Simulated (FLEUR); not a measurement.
# NaFeO2: parallel and opposed starts, part 2 of 2

Does NaFeO2 prefer parallel or opposed moments?

FLEUR MaX-R8.1; PBE with U = 4.5 eV on Fe d; all-electron FLAPW, Dirac cores, scalar-relativistic bands.

So far, largest spin moment in the muffin-tin sphere (μB): step 2 (start 1: ferro +) 4.26; step 3 (run 2 (antiferro q=(0,1/2,1/2) +-)) 4.17; step 4 (run 3 (antiferro q=(0,0,1/2) +-)) 4.17; step 5 (run 4 (antiferro q=(1/2,1/2,1/2) +-)) 4.26.

The database entry behind the starting cell differs from later determinations by our own check (an axis about 1.0 % short against later determinations), so it need not match the best structure at ambient conditions.

## 6. Start 5: no spin polarisation

A spinless run shows what the cell costs with no moments; under a U that can hold a penalty on part-filled orbitals beside the lost exchange.

The k list default-1 (kpts.xml, not shown) is a Γ-centred 10×10×10 mesh.

The input, inp.xml:

```
<?xml version="1.0" encoding="UTF-8" standalone="no"?>
<fleurInput fleurInputVersion="0.39">
   <comment>
      NaFeO2
   </comment>
   <calculationSetup>
      <cutoffs Kmax="4.4" Gmax="13.2" GmaxXC="13.2" numbands="0"/>
      <scfLoop itmax="120" minDistance="0.0001" maxIterBroyd="15" imix="Anderson" alpha="0.05" precondParam="0.0" spinf="2.0" sdNocoIR="T"/>
      <coreElectrons ctail="T" frcor="F" kcrel="0" coretail_lmax="0"/>
      <xcFunctional name="pbe" relativisticCorrections="F"/>
      <magnetism jspins="1"/>
      <soc l_soc="F" theta="0.0" phi="0.0" spav="F"/>
      <expertModes spex="0" secvar="F"/>
      <geometryOptimization l_f="F" forcealpha="1.0" forcemix="BFGS" epsdisp="0.00001" epsforce="0.00001"/>
      <ldaU l_linMix="F" mixParam="0.05" spinf="1.0"/>
   </calculationSetup>
   <cell>
      <bzIntegration valenceElectrons="37.0" mode="hist" fermiSmearingEnergy="0.00183747">
         <kPointListSelection listName="default-1"/>
         <xi:include xmlns:xi="http://www.w3.org/2001/XInclude" href="kpts.xml"> </xi:include>
      </bzIntegration>
      <xi:include xmlns:xi="http://www.w3.org/2001/XInclude" href="sym.xml"> </xi:include>
      <bulkLattice scale="1.0">
         <bravaisMatrix>
            <row-1>    2.8522937893976867     1.6467725870716932    10.0370090651941535</row-1>
            <row-2>   -2.8522937893976867     1.6467725870716932    10.0370090651941535</row-2>
            <row-3>    0.0000000000000000    -3.2935451742756672    10.0370090651752548</row-3>
         </bravaisMatrix>
      </bulkLattice>
   </cell>
   <atomSpecies>
      <species name="Sodium (Na)" element="Na" atomicNumber="11">
         <mtSphere radius="2.8" gridPoints="925" logIncrement="0.012"/>
         <atomicCutoffs lmax="10" lnonsphr="8"/>
         <electronConfig flipSpins="F">
            <coreConfig>(1s1/2)</coreConfig>
            <valenceConfig>(2s1/2) (2p1/2) (2p3/2) (3s1/2)</valenceConfig>
            <stateOccupation state="(3s1/2)" spinUp="0.500000" spinDown="0.500000"/>
         </electronConfig>
         <energyParameters s="3" p="3" d="3" f="4"/>
         <lo type="SCLO" l="0" n="2" eDeriv="0"/>
         <lo type="SCLO" l="1" n="2" eDeriv="0"/>
      </species>
      <species name="Iron (Fe)" element="Fe" atomicNumber="26">
         <mtSphere radius="2.3" gridPoints="761" logIncrement="0.016"/>
         <atomicCutoffs lmax="8" lnonsphr="6"/>
         <electronConfig flipSpins="F">
            <coreConfig>(1s1/2) (2s1/2) (2p1/2) (2p3/2)</coreConfig>
            <valenceConfig>(3s1/2) (3p1/2) (3p3/2) (4s1/2) (3d3/2) (3d5/2)</valenceConfig>
            <stateOccupation state="(3d3/2)" spinUp="1.200000" spinDown="1.200000"/>
            <stateOccupation state="(3d5/2)" spinUp="1.800000" spinDown="1.800000"/>
         </electronConfig>
         <energyParameters s="4" p="4" d="3" f="4"/>
         <ldaU l="2" U="4.5" J="0.0" l_amf="F"/>
         <lo type="SCLO" l="0" n="3" eDeriv="0"/>
         <lo type="SCLO" l="1" n="3" eDeriv="0"/>
      </species>
      <species name="Oxygen (O)" element="O" atomicNumber="8">
         <mtSphere radius="1.3" gridPoints="431" logIncrement="0.024"/>
         <atomicCutoffs lmax="6" lnonsphr="4"/>
         <electronConfig flipSpins="F">
            <coreConfig>(1s1/2)</coreConfig>
            <valenceConfig>(2s1/2) (2p1/2) (2p3/2)</valenceConfig>
            <stateOccupation state="(2p1/2)" spinUp="0.666667" spinDown="0.666667"/>
            <stateOccupation state="(2p3/2)" spinUp="1.333333" spinDown="1.333333"/>
         </electronConfig>
         <energyParameters s="2" p="2" d="3" f="4"/>
      </species>
   </atomSpecies>
   <atomGroups>
      <atomGroup species="Sodium (Na)">
         <relPos label="                   1">.0000000000 .0000000000 .0000000000</relPos>
         <force calculate="T" relaxXYZ="TTT"/>
      </atomGroup>
      <atomGroup species="Iron (Fe)">
         <relPos label="                   2">1.000/2.000 1.000/2.000 1.000/2.000</relPos>
         <force calculate="T" relaxXYZ="TTT"/>
      </atomGroup>
      <atomGroup species="Oxygen (O)">
         <relPos label="                   3">-.2220000000 -.2220000000 -.2220000000</relPos>
         <relPos label="                   4">.2220000000 .2220000000 .2220000000</relPos>
         <force calculate="T" relaxXYZ="TTT"/>
      </atomGroup>
   </atomGroups>
   <output dos="F" band="F" slice="F">
      <bandDOS minEnergy="-.5*Htr" maxEnergy="0.5*Htr" sigma="0.015" storeEVData="T"/>
      <plotting iplot="0" polar="F">
         <plot TwoD="T" vec1="  1.0  0.0  0.0" vec2="  0.0  1.0  0.0" vec3="  0.0  0.0  1.0" zero="  0.0  0.0  0.0" file="plot"/>
      </plotting>
      <moessbauerParams electricFieldGradient="F" isomerShift="F" coreHyperfine="F" valenceHyperfine="F"/>
   </output>
</fleurInput>
```

The input, crystal.txt:

```
NaFeO2
&input film=F cartesian=F /
1.50936887217  0.87143452463  5.31135646300
-1.50936887217  0.87143452463  5.31135646300
0.00000000000  -1.74286904933  5.31135646299
1.8897261246
1.0 1.0 1.0

4
11 0.00000000000  0.00000000000  0.00000000000
26 0.50000000000  0.50000000000  0.50000000000
8 0.77800000000  0.77800000000  0.77800000000
8 0.22200000000  0.22200000000  0.22200000000

&kpt div1=10 div2=10 div3=10 gamma=T /
```

Launch:

```console
OMP_NUM_THREADS=1 inpgen -f crystal.txt > inpgen.log  # inp.xml is then edited as shown
OMP_NUM_THREADS=1 mpirun -n 4 fleur_MPI > fleur.log
```

Run time: 78 s. Hardware: 4 MPI ranks of Intel Xeon Platinum 8223CL at 3.00GHz (Skylake/Cascade Lake), shared host; peak memory 0.3 GiB; 5.2 min of CPU time.

Read from the output:

- free energy: -43146.9211 eV
- program's band gap on this mesh (in a metal only a level spacing): 0.001348 eV
- final state: non-magnetic (no spin polarisation)

It lies 1640 meV a seeded atom over the first start.

## 7. Ranking

Free energies are divided by the number of seeded atoms, so that cells of unlike size compare. Wavevectors q in the names are fractions of the primitive cell's reciprocal vectors.

Orders:

```
                       start        final state  typed order kept  energy over the lowest (meV a seeded atom)  largest sphere moment (μB)  net moment (μB a primitive cell)  mesh matched  CPU time (s)
                     ferro +      ferromagnetic               yes                                       97.04                       4.258                                 5           yes         476.9
  antiferro q=(0,1/2,1/2) +-  antiferromagnetic               yes                                      0.6798                       4.172                                 0           yes          6574
    antiferro q=(0,0,1/2) +-  antiferromagnetic               yes                                           0                       4.172                                 0           yes          2854
antiferro q=(1/2,1/2,1/2) +-  antiferromagnetic               yes                                       95.56                       4.257                                 0           yes          5325
        no spin polarisation       non-magnetic                 -                                        1737                           0                                 0           yes         310.5
```

## 8. Summary of results

```json
{
 "lowest state found": "antiferromagnetic (typed antiferro q=(0,0,1/2) +-)",
 "largest site spin moment": "4.17 μB",
 "next finished state": "antiferromagnetic, 0.680 meV a seeded atom higher",
 "spinless run over the lowest (under a U no clean measure of the moments)": "1737 meV a seeded atom"
}
```

What this shows: The lowest state found is antiferromagnetic, reached from the start antiferro q=(0,0,1/2) +-, with moments up to 4.17 μB. The two lowest states lie so close that the mesh, the functional or spin–orbit coupling could swap them. Under a U a spinless run can be left with part-filled orbitals, which the U penalises, or fall into a low-spin state, so its energy is no clean measure of what the moments gain. Only 5 starts were tried; other patterns of signs, canted and longer-period orders were not.

[Logs and program files are shortened in this print: banners, set-up blocks, solver, clock and traceback lines can be left out without a mark of their own.]

[Logs are printed without paths, hosts, clocks, repeated set-up lines and the standing remarks that a program may print on its own settings, such as how far it seeks lower states.]

[Hosts, paths, dates, database ids (printed as entryN), source tags and the programs' standing remarks are cut or masked in the printed files.]

[Where a cell is said to come from a database of computed structures, the database is the Materials Project.]
